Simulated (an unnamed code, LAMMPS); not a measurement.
# Glassy 40SiO2-28Al2O3-16Li2O-16SrO (mol %) (85 atoms): cheaper and dearer calculations compared

Aim: see how far forces, energy, pressure and gap of glassy 40SiO2-28Al2O3-16Li2O-16SrO (mol %) (85 atoms) move when the settings change, and what each change costs. A setting counts as converged where the r.m.s. difference of forces stays under 1 % of the r.m.s. force.

Method: Kohn-Sham DFT, PBE, PAW (set soft_2), plane waves, in the unnamed code.

This is a report of a sequence of runs, with most program output left out.

### 1. The structure

The cell holds 85 atoms: 10 Si, 14 Al, 8 Li, 4 Sr and 49 O. Cell: a = 9.775 Å, b = 9.775 Å, c = 9.775 Å, α = 90.0°, β = 90.0°, γ = 90.0°. 85 atoms (10 Si, 14 Al, 8 Li, 4 Sr, 49 O) placed at random at 3.29 g/cm³, melted at 4000 K for 10 ps at fixed volume with the Morse and Coulomb pair potential with partial charges (Pedone, Malavasi, Menziani, Cormack and Segre, J. Phys. Chem. B 110, 11780 (2006)). Quenched from 4000 K to 300 K at 6 K/ps and fixed volume, held 5 ps, then minimised at fixed cell.

What the set-up can't give: The quench rate of 6 K/ps far exceeds what a furnace or splat quench reaches, so expect more defects and frozen-in strain than in a real sample. The network of bonds at the start is that of the classical potential that made the cell, and needn't be the one that DFT or experiment would give. Only the Γ point is sampled, in a cell whose shortest periodic width is 10 Å.

### 2. Making the structure

A classical potential makes the cell, at a small fraction of what the same run would cost in DFT.

This step: classical MD, Morse and Coulomb pair potential with partial charges (Pedone, Malavasi, Menziani, Cormack and Segre, J. Phys. Chem. B 110, 11780 (2006)) (LAMMPS 22 Jul 2025 - Update 4).

The input, in.lmp:

```
# melt-quench of Si10Al14Li8Sr4O49
units metal
atom_style charge
boundary p p p
region box block 0 9.7755 0 9.7755 0 9.7755
create_box 5 box
mass 1 28.0850   # Si
mass 2 26.9815   # Al
mass 3 6.9400   # Li
mass 4 87.6200   # Sr
mass 5 15.9990   # O
create_atoms 1 random 10 433863 NULL overlap 1.5 maxtry 2000
create_atoms 2 random 14 433870 NULL overlap 1.5 maxtry 2000
create_atoms 3 random 8 433877 NULL overlap 1.5 maxtry 2000
create_atoms 4 random 4 433884 NULL overlap 1.5 maxtry 2000
create_atoms 5 random 49 433891 NULL overlap 1.5 maxtry 2000
pair_style hybrid/overlay pedone 5.5 coul/long 8.0
pair_coeff * * coul/long
pair_coeff 1 5 pedone 0.340554 2.006700 2.100000 1   # Si-O
pair_coeff 2 5 pedone 0.361581 1.900442 2.164818 0.9   # Al-O
pair_coeff 3 5 pedone 0.001114 3.429506 2.681360 1   # Li-O
pair_coeff 4 5 pedone 0.019623 1.886000 3.328330 3   # Sr-O
pair_coeff 5 5 pedone 0.042395 1.379316 3.618701 22   # O-O
set type 1 charge 2.4
set type 2 charge 1.8
set type 3 charge 0.6
set type 4 charge 1.2
set type 5 charge -1.2
kspace_style pppm 1.0e-4
neigh_modify delay 0 every 1 check yes
thermo_style custom step time temp pe press density
thermo_modify norm yes
timestep 0.002
thermo 100
# [... 18 lines left out ...]
thermo 1250
fix md all nvt temp 300 300 0.2
run 2500 post no
unfix md
thermo 100
min_style cg
minimize 0 1e-3 2000 20000
write_dump all custom glass.dump id type xs ys zs modify sort id
```

Started as:

```bash
> lmp -in in.lmp -log none -nocite
```

### 3. Plane-wave single point

The first run fixes the reference, at a cutoff of 420 eV.

The input, input.yaml:

```yaml
crystal:
  lattice:
    - [9.7755, 0.0, 0.0]
    - [0.0, 9.7755, 0.0]
    - [0.0, 0.0, 9.7755]
  atoms:
    - { symbol: Si, position: [0.47964, 0.70634, 0.64039] }
    - { symbol: Si, position: [0.82579, 0.4031, 0.87714] }
    - { symbol: Si, position: [0.29487, 0.86781, 0.08793] }
    - { symbol: Si, position: [0.69291, 0.94466, 0.99639] }
    - { symbol: Si, position: [0.01832, 0.52428, 0.09274] }
    - { symbol: Si, position: [0.458, 0.08588, 0.47873] }
    - { symbol: Si, position: [0.75624, 0.75731, 0.46924] }
    - { symbol: Si, position: [0.97676, 0.84546, 0.12204] }
[... 73 atom lines left out ...]
    - { symbol: O, position: [0.45146, 0.61808, 0.7726] }
    - { symbol: O, position: [0.55027, 0.27761, 0.84379] }
    - { symbol: O, position: [0.29326, 0.37902, 0.82302] }
    - { symbol: O, position: [0.83396, 0.42723, 0.71592] }
kpoints:
  mp_grid: { grid: [1, 1, 1] }
hamiltonian:
  xc: pbe
scf:
  occupations: { method: fixed }
output:
  forces: true
  stress: true
  populations: true
  dos:
    method: { smearing: { sigma: 0.1 } }
    de: 0.1
    projected: { site_lists: { Al: [Al], Li: [Li], O: [O], Si: [Si], Sr: [Sr] } }
  eigenvalues: true
  write_density: true
  write_potential: true
  volumetric_format: npy
```

Started as:

```bash
> dft run input.yaml --threads 4 --pin off --max-ram 8192MiB --backend cpu --events-out ev --progress --plain --runs-dir out
```

Run time: 14 s. Hardware: 4 threads of Arm Neoverse V1, shared host; peak memory 1.2 GiB; 53 s of CPU time.

Numbers from this run:

| Property | Result |
| --- | --- |
| free energy | -57608.4507 eV |
| free energy per atom | -677.7465 eV/atom |
| SCF cycles | 9 |
| pressure | 9.583 GPa |
| r.m.s. force component | 0.831 eV/Å |
| longest force | 3.343 eV/Å |
| Fermi energy | 5.768 eV |
| gap (highest filled to lowest empty level) | 4.09 eV |
| spilling of the projection | 0.01121 |

The r.m.s. force component of 0.83 eV/Å and the pressure of 9.6 GPa set the scale for the differences below.

### 4. Functional HSE06

HSE06 mixes in a quarter of exact exchange at short range, which counters self-interaction, at a higher cost.

This step: Kohn-Sham DFT, HSE06, PAW (set soft_2), plane waves (unnamed code).

input.yaml, the sections that differ from step 3:

```yaml
hamiltonian:
  xc: hse06
output:
  forces: true
  stress: true
  populations: true
  dos:
    method: { smearing: { sigma: 0.15 } }
    de: 0.1
    projected: { site_lists: { Al: [Al], Li: [Li], O: [O], Si: [Si], Sr: [Sr] } }
  eigenvalues: true
# crystal, kpoints, scf: as in step 3
```

Wall time 2.7 min (4 threads); peak memory 2.6 GiB; 10 min of CPU time.

The program notes that the exchange threshold is loose for the stress and the SCF threshold is loose for the stress.

Forces differ from the reference by 146 meV/Å r.m.s., 18 % of their size; the pressure by -5.1 GPa and the gap by +1.7 eV. It took 2.7 min and 14 cycles; the reference's time can't be set against it, since the two runs asked for unlike analyses.

Read from the output:

- free energy: -57626.5265 eV
- free energy per atom: -677.9591 eV/atom
- SCF cycles: 14
- pressure: 4.477 GPa
- r.m.s. force component: 0.7384 eV/Å
- longest force: 2.899 eV/Å
- Fermi energy: 4.567 eV
- gap (highest filled to lowest empty level): 5.756 eV
- spilling of the projection: 0.01118

Length of the force by element:

| element | coordination | atoms | mean length of the force (eV/Å) | spread | least | most |
| --- | --- | --- | --- | --- | --- | --- |
| Al | all | 14 | 0.903 | 0.454 | 0.272 | 1.81 |
| Li | all | 8 | 0.770 | 0.235 | 0.448 | 1.29 |
| O | all | 49 | 1.31 | 0.555 | 0.454 | 2.90 |
| Si | all | 10 | 1.24 | 0.439 | 0.514 | 2.01 |
| Sr | all | 4 | 0.805 | 0.309 | 0.565 | 1.33 |

Löwdin charges by element (they lack the spilled electrons, 0.058 e an atom on average):

| element | coordination | atoms | mean charge (e) | spread | least | most |
| --- | --- | --- | --- | --- | --- | --- |
| Al | all | 14 | 1.34 | 0.0313 | 1.29 | 1.39 |
| Li | all | 8 | 0.807 | 0.0191 | 0.78 | 0.834 |
| O | all | 49 | -0.923 | 0.0641 | -1.12 | -0.818 |
| Si | all | 10 | 1.74 | 0.0269 | 1.68 | 1.78 |
| Sr | all | 4 | 1.87 | 0.0103 | 1.86 | 1.88 |

States in the cell by windows of 1 eV, zero at the Fermi level; the larger projections on atomic orbitals stand beside the total:

| from (eV) | to (eV) | total | O p |
| --- | --- | --- | --- |
| -10 | -9 | 5.9 | 4.0 |
| -9 | -8 | 4.4 | 3.1 |
| -8 | -7 | 12.7 | 9.4 |
| -7 | -6 | 23.5 | 18.0 |
| -6 | -5 | 29.7 | 23.5 |
| -5 | -4 | 40.1 | 33.7 |
| -4 | -3 | 48.9 | 43.9 |
| -3 | -2 | 48.4 | 45.2 |
| -2 | -1 | 51.3 | 48.8 |
| -1 | 0 | 27.6 | 26.5 |
| 0 | 1 | 1.7 | 1.6 |
| 1 | 5 | 0.0 | 0.0 |

With fixed occupations the program's Fermi level is the highest filled level; weight inside the gap is the broadening of levels at its edges.

Between -26 and -10 eV lie 122 more states.

The stored curve holds about 416 of the 440 electrons; the rest, give or take the few that broadening carries across the Fermi level, lie in deeper levels below its range.

The levels nearest the highest filled one (over half full), pooled over k-points and spins:

| level less the highest filled one (eV) | occupation |
| --- | --- |
| -0.347 | 2 |
| -0.306 | 2 |
| -0.232 | 2 |
| -0.15 | 2 |
| -0.0817 | 2 |
| 0 | 2 |
| 5.76 | 0 |
| 6.91 | 0 |
| 7.29 | 0 |
| 7.49 | 0 |
| 7.63 | 0 |
| 7.70 | 0 |

### 5. Functional BLYP

BLYP pairs Becke exchange with LYP correlation, a common choice for molecules and liquids; it tends to underbind solids.

This step: Kohn-Sham DFT, BLYP, PAW (set soft_2), plane waves (unnamed code).

input.yaml, as its differences from that of step 4:

```diff
@@ -10,3 +10,3 @@
 hamiltonian:
-  xc: hse06
+  xc: blyp
 scf:
```

Elapsed: 13 s, on 4 threads; peak memory 1.2 GiB.

Forces differ from the reference by 35 meV/Å r.m.s., 4.2 % of their size; the pressure by +2.1 GPa and the gap by +0.12 eV.

### 6. Support functions low

With localised support functions most steps grow linearly with size, though the diagonalisation grows faster unless the density matrix is cut; this run measures error and cost at this size.

This step: Kohn-Sham DFT, PBE, PAW (set soft_2), localised support functions (low) (unnamed code).

input.yaml, as its differences from that of step 5:

```diff
@@ -10,5 +10,7 @@
 hamiltonian:
-  xc: blyp
+  xc: pbe
 scf:
   occupations: { method: fixed }
+  eigensolver: { kind: { support_functions: { accuracy: low } } }
+  max_iter: 150
 output:
```

Elapsed: 1.9 min, on 4 threads; peak memory 2.3 GiB; 7.3 min of CPU time.

The program notes that the band table was not solved further than the SCF left it and it switched symmetry off.

Keys that differ from the reference: support_functions.accuracy = "low" and scf.max_iter = 150.

Forces differ from the reference by 0.70 meV/Å r.m.s., 0.084 % of their size, well within a tolerance of 1 %; the energy by -4.3 meV/atom. It took 1.9 min and 12 cycles; the reference's time can't be set against it, since the two runs asked for unlike analyses.

### 7. Own harder PAW set (930 eV)

The potentials are swapped, which tests an error that a higher cutoff doesn't remove. The valence count goes from 440 to 552 electrons, so the frozen core changes too. Besides, the cutoff goes from 420 to 930 eV.

This step: Kohn-Sham DFT, PBE, PAW (dft set), plane waves (unnamed code).

input.yaml, the sections that differ from step 6:

```yaml
hamiltonian:
  xc: pbe
  pseudopotentials: { kind: paw, source: dft }
scf:
  occupations: { method: fixed }
output:
  forces: true
  stress: true
  populations: true
  dos:
    method: { smearing: { sigma: 0.08 } }
    de: 0.1
    projected: { site_lists: { Al: [Al], Li: [Li], O: [O], Si: [Si], Sr: [Sr] } }
  eigenvalues: true
# crystal, kpoints: as in step 6
```

The job ended after 54 s (4 threads; peak memory 3.9 GiB; 3.5 min of CPU time).

Keys that differ from the reference: hamiltonian.pseudopotentials.kind = "paw" and hamiltonian.pseudopotentials.source = "dft".

Forces differ from the reference by 6.5 meV/Å r.m.s., 0.78 % of their size; the pressure by -0.026 GPa and the gap by +0.011 eV. It took 54 s and 12 cycles; the reference's time can't be set against it, since the two runs asked for unlike analyses.

### 8. Other settings

This functional strengthens the gradient correction of exchange, which tends to weaken binding against PBE. Changed here: crystal.symmetry.detect = false, hamiltonian.xc = "rpbe" and scf.initial_density.chi_scale = 0.0.

This step: Kohn-Sham DFT, RPBE, PAW (set soft_2), plane waves (unnamed code).

input.yaml, the sections that differ from step 7:

```yaml
crystal:
  lattice:
    - [9.7755, 0.0, 0.0]
    - [0.0, 9.7755, 0.0]
    - [0.0, 0.0, 9.7755]
  atoms:
    [... the 85 atom lines of step 3 ...]
  symmetry: { detect: false }
hamiltonian:
  xc: rpbe
scf:
  occupations: { method: fixed }
  initial_density: { chi_scale: 0.0 }
# kpoints, output: as in step 7
```

The job ended after 15 s (4 threads; peak memory 1.2 GiB).

Forces differ from the reference by 46 meV/Å r.m.s., 5.6 % of their size; the pressure by +4.0 GPa and the gap by +0.16 eV.

### 9. All settings compared

Each row is set against the plane-wave reference (Kohn-Sham DFT, PBE, PAW (set soft_2), plane waves; r.m.s. force component 0.831 eV/Å). Energies are set beside the reference only for runs with its functional, potentials and electron count. Times are for 4 threads of Arm Neoverse V1, shared host. The reference's time includes grids, which some other runs skip.

| run | Δ force, r.m.s. (meV/Å) | share of r.m.s. force (%) | Δ energy (meV/atom) | Δ pressure (GPa) | Δ gap (eV) | cycles | time | host memory (GiB) |
| --- | --- | --- | --- | --- | --- | --- | --- | --- |
| reference | - | - | - | - | - | 9 | 14 s | 1.2 |
| functional HSE06 | 146 | 17.5 | - | -5.11 | 1.67 | 14 | 2.7 min | 2.6 |
| functional BLYP | 35.3 | 4.25 | - | 2.13 | 0.122 | 9 | 13 s | 1.2 |
| support functions low | 0.696 | 0.0837 | -4.32 | 0.006 | 3.0e-4 | 12 | 1.9 min | 2.3 |
| own harder PAW set (930 eV) | 6.45 | 0.776 | - | -0.0264 | 0.0111 | 12 | 54 s | 3.9 |
| crystal.symmetry.detect = false, hamiltonian.xc = "rpbe" and scf.initial_density.chi_scale = 0.0 | 46.3 | 5.57 | - | 4.00 | 0.160 | 12 | 15 s | 1.2 |

### 10. What the reference run shows

The comparisons rest on this run, so its electronic structure is set out here.

Length of the force by element:

| element | coordination | atoms | mean length of the force (eV/Å) | spread | least | most |
| --- | --- | --- | --- | --- | --- | --- |
| Al | all | 14 | 0.867 | 0.423 | 0.217 | 1.71 |
| Li | all | 8 | 0.734 | 0.225 | 0.428 | 1.22 |
| O | all | 49 | 1.55 | 0.671 | 0.571 | 3.34 |
| Si | all | 10 | 1.18 | 0.413 | 0.571 | 1.85 |
| Sr | all | 4 | 0.786 | 0.300 | 0.548 | 1.29 |

Löwdin charges by element (they lack the spilled electrons, 0.058 e an atom on average):

| element | coordination | atoms | mean charge (e) | spread | least | most |
| --- | --- | --- | --- | --- | --- | --- |
| Al | all | 14 | 1.29 | 0.0324 | 1.24 | 1.34 |
| Li | all | 8 | 0.797 | 0.0196 | 0.769 | 0.825 |
| O | all | 49 | -0.892 | 0.0635 | -1.09 | -0.789 |
| Si | all | 10 | 1.68 | 0.0265 | 1.62 | 1.72 |
| Sr | all | 4 | 1.86 | 0.0113 | 1.84 | 1.87 |

States in the cell by windows of 1 eV, zero at the Fermi level; the larger projections on atomic orbitals stand beside the total:

| from (eV) | to (eV) | total | O p |
| --- | --- | --- | --- |
| -10 | -9 | 1.9 | 1.3 |
| -9 | -8 | 6.1 | 4.1 |
| -8 | -7 | 9.2 | 6.6 |
| -7 | -6 | 21.1 | 15.9 |
| -6 | -5 | 26.8 | 20.9 |
| -5 | -4 | 40.6 | 33.1 |
| -4 | -3 | 50.3 | 44.2 |
| -3 | -2 | 51.0 | 47.2 |
| -2 | -1 | 54.9 | 52.0 |
| -1 | 0 | 30.8 | 29.5 |
| 0 | 1 | 1.2 | 1.1 |
| 1 | 3 | 0.0 | 0.0 |
| 3 | 4 | 0.3 | 0.0 |
| 4 | 5 | 1.7 | 0.0 |

With fixed occupations the program's Fermi level is the highest filled level; weight inside the gap is the broadening of levels at its edges.

Between -26 and -10 eV lie 122 more states.

The stored curve holds about 416 of the 440 electrons; the rest, give or take the few that broadening carries across the Fermi level, lie in deeper levels below its range.

The levels nearest the highest filled one (over half full), pooled over k-points and spins:

| level less the highest filled one (eV) | occupation |
| --- | --- |
| -0.298 | 2 |
| -0.261 | 2 |
| -0.186 | 2 |
| -0.126 | 2 |
| -0.0713 | 2 |
| 0 | 2 |
| 4.09 | 0 |
| 5.25 | 0 |
| 5.59 | 0 |
| 5.78 | 0 |
| 5.91 | 0 |
| 5.97 | 0 |

[end of part 1 of 2]

[Logs are printed without paths, hosts, clocks, repeated set-up lines and the standing remarks that a program may print on its own settings, such as how far it seeks lower states.]

[Hosts, paths, dates, database ids (printed as entryN), source tags and the programs' standing remarks are cut or masked in the printed files.]
